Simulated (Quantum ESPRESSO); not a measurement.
# KCoF3: which magnetic order is lowest, part 2 of 3

Does KCoF3 prefer parallel or opposed moments, or none?

Quantum ESPRESSO 7.5; PBE with U = 3.5 eV on Co d (ortho-atomic projectors); plane waves with GBRV 1.5 PBE potentials, no spin-orbit coupling.

So far, absolute magnetization (μB): step 2 (start 1: ferro +) 3.03.

## 3. Start 2: antiferro q=(0,0,1/2) +−

The cell is doubled to 10 atoms to hold this order. The wavevector q is in fractions of the reciprocal vectors of the crystal's primitive cell, as the cells of these inputs are built from it; moments change sign between cells as cos(2π q·R).

Input file pw.in:

```
&CONTROL
  calculation = 'scf'
  prefix = 'pwscf'
  outdir = './tmp'
  pseudo_dir = './pseudo'
  disk_io = 'nowf'
/
&SYSTEM
  ibrav = 0
  celldm(1) = 8
  nat = 10
  ntyp = 4
  ecutwfc = 40
  ecutrho = 280
  nbnd = 61
  occupations = 'smearing'
  smearing = 'fd'
  degauss = 0.00367493
  nspin = 2
  starting_magnetization(1) = 0
  starting_magnetization(2) = 0.1765
  starting_magnetization(3) = -0.1765
  starting_magnetization(4) = 0
/
&ELECTRONS
  conv_thr = 2d-08
  electron_maxstep = 150
  mixing_beta = 0.3
/
ATOMIC_SPECIES
K      39.0983 k_pbe_v1.4.uspp.F.UPF
Co1    58.9332 co_pbe_v1.2.uspp.F.UPF
Co2    58.9332 co_pbe_v1.2.uspp.F.UPF
F      18.9984 f_pbe_v1.4.uspp.F.UPF
CELL_PARAMETERS alat
   0.9616343816689    0.0000000000000    0.0000000000000
   0.0000000000000    0.9616343816689    0.0000000000000
   0.0000000000000    0.0000000000000    1.9232687633379
ATOMIC_POSITIONS crystal
K       0.0000000000    0.0000000000    0.0000000000
K       0.0000000000    0.0000000000    0.5000000000
Co1     0.5000000000    0.5000000000    0.2500000000
Co2     0.5000000000    0.5000000000    0.7500000000
F       0.0000000000    0.5000000000    0.2500000000
F       0.0000000000    0.5000000000    0.7500000000
F       0.5000000000    0.0000000000    0.2500000000
F       0.5000000000    0.0000000000    0.7500000000
F       0.5000000000    0.5000000000    0.0000000000
F       0.5000000000    0.5000000000    0.5000000000
K_POINTS automatic
6 6 3 0 0 0
HUBBARD {ortho-atomic}
U Co1-3d 3.5000
U Co2-3d 3.5000
```

Launch:

```sh
$ OMP_NUM_THREADS=1 mpirun -n 4 pw.x -nk 4 -in pw.in > pw.out
```

The program printed:

```text
[banner, memory and clock lines left out]
Program PWSCF v.7.5 starts

     Message from routine setup:
     using ibrav=0 with symmetry is DISCOURAGED, use correct ibrav instead

     bravais-lattice index     =            0
     lattice parameter (alat)  =       8.0000  a.u.
     unit-cell volume          =     910.6047 (a.u.)^3
     number of atoms/cell      =           10
     number of atomic types    =            4
     number of electrons       =        94.00
     number of Kohn-Sham states=           61
     kinetic-energy cutoff     =      40.0000  Ry
     charge density cutoff     =     280.0000  Ry
     scf convergence threshold =      2.0E-08
     mixing beta               =       0.3000
     number of iterations used =            8  plain     mixing
     Exchange-correlation=  SLA  PW   PBX  PBC
                           (   1   4   3   4   0   0   0)
     Hubbard projectors: ortho-atomic
     Hubbard parameters of DFT+U (Dudarev formulation) in eV:
     U(Co1-3d) =  3.5000
     U(Co2-3d) =  3.5000

     Internal variables: lda_plus_u =T, lda_plus_u_kind = 0

     Internal variables: orbital_resolved =F, hub_pot_fix =F, apply_U = F

     celldm(1)=   8.000000  celldm(2)=   0.000000  celldm(3)=   0.000000
     celldm(4)=   0.000000  celldm(5)=   0.000000  celldm(6)=   0.000000

     crystal axes: (cart. coord. in units of alat)
               a(1) = (   0.961634   0.000000   0.000000 )
               a(2) = (   0.000000   0.961634   0.000000 )
               a(3) = (   0.000000   0.000000   1.923269 )

     reciprocal axes: (cart. coord. in units 2 pi/alat)
               b(1) = (  1.039896  0.000000  0.000000 )
               b(2) = (  0.000000  1.039896  0.000000 )
               b(3) = (  0.000000  0.000000  0.519948 )

     PseudoPot. # 1 for K  read from file:
     k_pbe_v1.4.uspp.F.UPF
     Pseudo is Ultrasoft + core correction, Zval =  9.0

     PseudoPot. # 2 for Co read from file:
     co_pbe_v1.2.uspp.F.UPF
     Pseudo is Ultrasoft + core correction, Zval = 17.0

     PseudoPot. # 3 for Co read from file:
     co_pbe_v1.2.uspp.F.UPF
     Pseudo is Ultrasoft + core correction, Zval = 17.0

     PseudoPot. # 4 for F  read from file:
     f_pbe_v1.4.uspp.F.UPF
     Pseudo is Ultrasoft, Zval =  7.0

     atomic species   valence    mass     pseudopotential
     K                 9.00    39.09830     K ( 1.00)
     Co1              17.00    58.93320     Co( 1.00)
     Co2              17.00    58.93320     Co( 1.00)
     F                 7.00    18.99840     F ( 1.00)

     Starting magnetic structure
     atomic species   magnetization
     K               0.000
     Co1             0.176
     Co2            -0.176
     F               0.000

     16 Sym. Ops., with inversion, found ( 8 have fractional translation)

   Cartesian axes

     site n.     atom                  positions (alat units)
         1        K      tau(   1) = (   0.0000000   0.0000000   0.0000000  )
         2        K      tau(   2) = (   0.0000000   0.0000000   0.9616344  )
         3        Co1    tau(   3) = (   0.4808172   0.4808172   0.4808172  )
         4        Co2    tau(   4) = (   0.4808172   0.4808172   1.4424516  )
         5        F      tau(   5) = (   0.0000000   0.4808172   0.4808172  )
         6        F      tau(   6) = (   0.0000000   0.4808172   1.4424516  )
         7        F      tau(   7) = (   0.4808172   0.0000000   0.4808172  )
         8        F      tau(   8) = (   0.4808172   0.0000000   1.4424516  )
         9        F      tau(   9) = (   0.4808172   0.4808172   0.0000000  )
        10        F      tau(  10) = (   0.4808172   0.4808172   0.9616344  )

     number of k points=    20  Fermi-Dirac smearing, width (Ry)=  0.0037
                       cart. coord. in units 2pi/alat
        k(    1) = (   0.0000000   0.0000000   0.0000000), wk =   0.0092593
        k(    2) = (   0.0000000   0.0000000   0.1733160), wk =   0.0185185
        k(    3) = (   0.0000000   0.1733160   0.0000000), wk =   0.0370370
        k(    4) = (   0.0000000   0.1733160   0.1733160), wk =   0.0740741
        k(    5) = (   0.0000000   0.3466321   0.0000000), wk =   0.0370370
        [... 15 further k-points ...]

     Dense  grid:    72041 G-vectors     FFT dimensions: (  45,  45,  90)

     Smooth grid:    31073 G-vectors     FFT dimensions: (  32,  32,  64)

     Check: negative core charge=   -0.000017
     Generating pointlists ...
     new r_m :   0.2805 (alat units)  2.2439 (a.u.) for type    1
     new r_m :   0.1983 (alat units)  1.5867 (a.u.) for type    2
     new r_m :   0.1983 (alat units)  1.5867 (a.u.) for type    3
     new r_m :   0.1983 (alat units)  1.5867 (a.u.) for type    4

     Initial potential from superposition of free atoms

     starting charge      90.9931, renormalised to      94.0000

     STARTING HUBBARD OCCUPATIONS:

     =================== HUBBARD OCCUPATIONS ===================
     ------------------------ ATOM    3 ------------------------
     Tr[ns(  3)] (up, down, total) =   5.00000  2.00000  7.00000
     Atomic magnetic moment for atom   3 =   3.00000
     [... lines left out ...]
     ------------------------ ATOM    4 ------------------------
     Tr[ns(  4)] (up, down, total) =   2.00000  5.00000  7.00000
     Atomic magnetic moment for atom   4 =  -3.00000
     [... lines left out ...]
     Number of occupied Hubbard levels =   14.0000

     Atomic wfc used for Hubbard projectors are orthogonalized

     Starting wfcs are   66 randomized atomic wfcs

     Self-consistent Calculation

     iteration #  1     ecut=    40.00 Ry     beta= 0.30
     Davidson diagonalization with overlap
     ethr =  1.00E-02,  avg # of iterations =  7.5

     =================== HUBBARD OCCUPATIONS ===================
     ------------------------ ATOM    3 ------------------------
     Tr[ns(  3)] (up, down, total) =   4.87818  1.12388  6.00206
     Atomic magnetic moment for atom   3 =   3.75430
     [... lines left out ...]
     ------------------------ ATOM    4 ------------------------
     Tr[ns(  4)] (up, down, total) =   1.11463  4.87789  5.99252
     Atomic magnetic moment for atom   4 =  -3.76325
     [... lines left out ...]
     Number of occupied Hubbard levels =   11.9946

     total energy              =   -1001.07023800 Ry
     estimated scf accuracy    <       6.25338348 Ry

     total magnetization       =    -0.01 Bohr mag/cell
     absolute magnetization    =     7.85 Bohr mag/cell

     iteration #  2     ecut=    40.00 Ry     beta= 0.30
     Davidson diagonalization with overlap
     ethr =  6.65E-03,  avg # of iterations =  2.8

     total energy              =   -1002.91639511 Ry
     estimated scf accuracy    <       1.11874762 Ry

     total magnetization       =     0.20 Bohr mag/cell
     absolute magnetization    =     5.70 Bohr mag/cell

     [... further iterations left out ...]

     iteration # 25     ecut=    40.00 Ry     beta= 0.30
     Davidson diagonalization with overlap
     ethr =  2.40E-11,  avg # of iterations =  1.0

     total energy              =   -1003.08628002 Ry
     estimated scf accuracy    <       0.00000002 Ry

     total magnetization       =     0.00 Bohr mag/cell
     absolute magnetization    =     5.92 Bohr mag/cell

     iteration # 26     ecut=    40.00 Ry     beta= 0.30
     Davidson diagonalization with overlap
     ethr =  2.33E-11,  avg # of iterations =  1.0

     Magnetic moment per site  (integrated on atomic sphere of radius R)
     atom   1 (R=0.280)  charge=  7.6601  magn=  0.0000
     atom   2 (R=0.280)  charge=  7.6601  magn=  0.0000
     atom   3 (R=0.198)  charge= 14.3799  magn=  2.5985
     atom   4 (R=0.198)  charge= 14.3800  magn= -2.5985
     atom   5 (R=0.198)  charge=  6.5792  magn=  0.0827
     atom   6 (R=0.198)  charge=  6.5792  magn= -0.0827
     atom   7 (R=0.198)  charge=  6.5792  magn=  0.0827
     atom   8 (R=0.198)  charge=  6.5792  magn= -0.0827
     atom   9 (R=0.198)  charge=  6.5842  magn=  0.0000
     atom  10 (R=0.198)  charge=  6.5842  magn=  0.0000

     End of self-consistent calculation

     =================== HUBBARD OCCUPATIONS ===================
     ------------------------ ATOM    3 ------------------------
     Tr[ns(  3)] (up, down, total) =   4.98665  2.27065  7.25730
     Atomic magnetic moment for atom   3 =   2.71600
     [... lines left out ...]
     ------------------------ ATOM    4 ------------------------
     Tr[ns(  4)] (up, down, total) =   2.27068  4.98665  7.25733
     Atomic magnetic moment for atom   4 =  -2.71597
     [... lines left out ...]
     Number of occupied Hubbard levels =   14.5146

     [... lines left out ...]
     the Fermi energy is     6.4995 ev

!    total energy              =   -1003.08628002 Ry
     estimated scf accuracy    <          4.7E-10 Ry
     smearing contrib. (-TS)   =      -0.00669403 Ry
     internal energy E=F+TS    =   -1003.07958600 Ry

     The total energy is F=E-TS. E is the sum of the following terms:
     one-electron contribution =    -686.16278099 Ry
     hartree contribution      =     387.65139094 Ry
     xc contribution           =    -140.05641892 Ry
     ewald contribution        =    -564.72225309 Ry
     Hubbard energy            =       0.21047606 Ry

     total magnetization       =     0.00 Bohr mag/cell
     absolute magnetization    =     5.92 Bohr mag/cell

     convergence has been achieved in  26 iterations
```

The job ended after 90 s (4 MPI ranks of Intel Xeon Platinum 8488C (Sapphire Rapids), shared host; peak memory 0.84 GiB; 6 min of CPU time).

Spin moment in the atom's sphere by atom:

| atom | spin moment in the atom's sphere (μB) |
| --- | --- |
| K1 | 0.00 |
| K2 | 0.00 |
| Co3 | 2.60 |
| Co4 | -2.60 |
| F5 | 0.08 |
| F6 | -0.08 |
| F7 | 0.08 |
| F8 | -0.08 |
| F9 | 0.00 |
| F10 | 0.00 |

This step gave:

| Quantity | Value |
| --- | --- |
| smearing term TS | 0.09108 eV |
| magnetization | 0 μB |
| absolute magnetization | 5.923 μB |
| final state | antiferromagnetic |

## 4. Start 3: antiferro q=(1/2,1/2,1/2) +−

The cell is doubled to 10 atoms to hold this order.

Input file pw.in:

```
&CONTROL
  calculation = 'scf'
  prefix = 'pwscf'
  outdir = './tmp'
  pseudo_dir = './pseudo'
  disk_io = 'nowf'
/
&SYSTEM
  ibrav = 0
  celldm(1) = 8
  nat = 10
  ntyp = 4
  ecutwfc = 40
  ecutrho = 280
  nbnd = 61
  occupations = 'smearing'
  smearing = 'fd'
  degauss = 0.00367493
  nspin = 2
  starting_magnetization(1) = 0
  starting_magnetization(2) = 0.1765
  starting_magnetization(3) = -0.1765
  starting_magnetization(4) = 0
/
&ELECTRONS
  conv_thr = 2d-08
  electron_maxstep = 150
  mixing_beta = 0.3
/
ATOMIC_SPECIES
K      39.0983 k_pbe_v1.4.uspp.F.UPF
Co1    58.9332 co_pbe_v1.2.uspp.F.UPF
Co2    58.9332 co_pbe_v1.2.uspp.F.UPF
F      18.9984 f_pbe_v1.4.uspp.F.UPF
CELL_PARAMETERS alat
   1.9232687633379    0.0000000000000    0.0000000000000
   0.9616343816689    0.9616343816689    0.0000000000000
   0.9616343816689    0.0000000000000    0.9616343816689
ATOMIC_POSITIONS crystal
K       0.0000000000    0.0000000000    0.0000000000
K       0.5000000000    0.0000000000    0.0000000000
Co1     0.7500000000    0.5000000000    0.5000000000
Co2     0.2500000000    0.5000000000    0.5000000000
F       0.5000000000    0.5000000000    0.5000000000
F       0.0000000000    0.5000000000    0.5000000000
F       0.0000000000    0.0000000000    0.5000000000
F       0.5000000000    0.0000000000    0.5000000000
F       0.0000000000    0.5000000000    0.0000000000
F       0.5000000000    0.5000000000    0.0000000000
K_POINTS automatic
3 6 6 0 0 0
HUBBARD {ortho-atomic}
U Co1-3d 3.5000
U Co2-3d 3.5000
```

The program printed:

```text
     [... lines left out ...]
Program PWSCF v.7.5 starts
     [... lines left out ...]
     number of atoms/cell      =           10
     [... lines left out ...]
     number of electrons       =        94.00
     number of Kohn-Sham states=           61
     kinetic-energy cutoff     =      40.0000  Ry
     charge density cutoff     =     280.0000  Ry
     scf convergence threshold =      2.0E-08
     [... lines left out ...]
     48 Sym. Ops., with inversion, found (24 have fractional translation)
     [... lines left out ...]
     number of k points=    10  Fermi-Dirac smearing, width (Ry)=  0.0037
     [... lines left out ...]
     iteration # 19     ecut=    40.00 Ry     beta= 0.30
     [... lines left out ...]
     Magnetic moment per site  (integrated on atomic sphere of radius R)
     atom   1 (R=0.280)  charge=  7.6601  magn=  0.0000
     atom   2 (R=0.280)  charge=  7.6601  magn=  0.0000
     atom   3 (R=0.198)  charge= 14.3837  magn=  2.5718
     atom   4 (R=0.198)  charge= 14.3837  magn= -2.5717
     atom   5 (R=0.198)  charge=  6.5820  magn=  0.0000
     atom   6 (R=0.198)  charge=  6.5820  magn=  0.0000
     atom   7 (R=0.198)  charge=  6.5821  magn=  0.0000
     atom   8 (R=0.198)  charge=  6.5821  magn=  0.0000
     atom   9 (R=0.198)  charge=  6.5821  magn=  0.0000
     atom  10 (R=0.198)  charge=  6.5821  magn=  0.0000
     [... lines left out ...]
     Tr[ns(  3)] (up, down, total) =   4.98122  2.27571  7.25693
     [... lines left out ...]
     Tr[ns(  4)] (up, down, total) =   2.27579  4.98122  7.25701
     [... lines left out ...]
     the Fermi energy is     6.4732 ev
!    total energy              =   -1003.07750423 Ry
     estimated scf accuracy    <          3.1E-09 Ry
     smearing contrib. (-TS)   =      -0.01364318 Ry
     [... lines left out ...]
     total magnetization       =     0.00 Bohr mag/cell
     absolute magnetization    =     5.63 Bohr mag/cell
     convergence has been achieved in  19 iterations
```

It took 59 s on 4 MPI ranks; peak memory 0.83 GiB; 3.9 min of CPU time.

Spin moment in the atom's sphere by atom:

| atom | spin moment in the atom's sphere (μB) |
| --- | --- |
| K1 | 0.00 |
| K2 | 0.00 |
| Co3 | 2.57 |
| Co4 | -2.57 |
| F5 | 0.00 |
| F6 | 0.00 |
| F7 | 0.00 |
| F8 | 0.00 |
| F9 | 0.00 |
| F10 | 0.00 |

Numbers from this step:

```
smearing term TS       : 0.1856 eV
magnetization          : 0 μB
absolute magnetization : 5.629 μB
final state            : antiferromagnetic
```

(Part 2 of 3 ends here.)

[Logs and program files are shortened in this print: banners, set-up blocks, solver, clock and traceback lines can be left out without a mark of their own.]

[Logs are printed without paths, hosts, clocks, repeated set-up lines and the standing remarks that a program may print on its own settings, such as how far it seeks lower states.]

[Hosts, paths, dates, database ids (printed as entryN), source tags and the programs' standing remarks are cut or masked in the printed files.]

[Where a cell is said to come from a database of computed structures, the database is the Materials Project.]
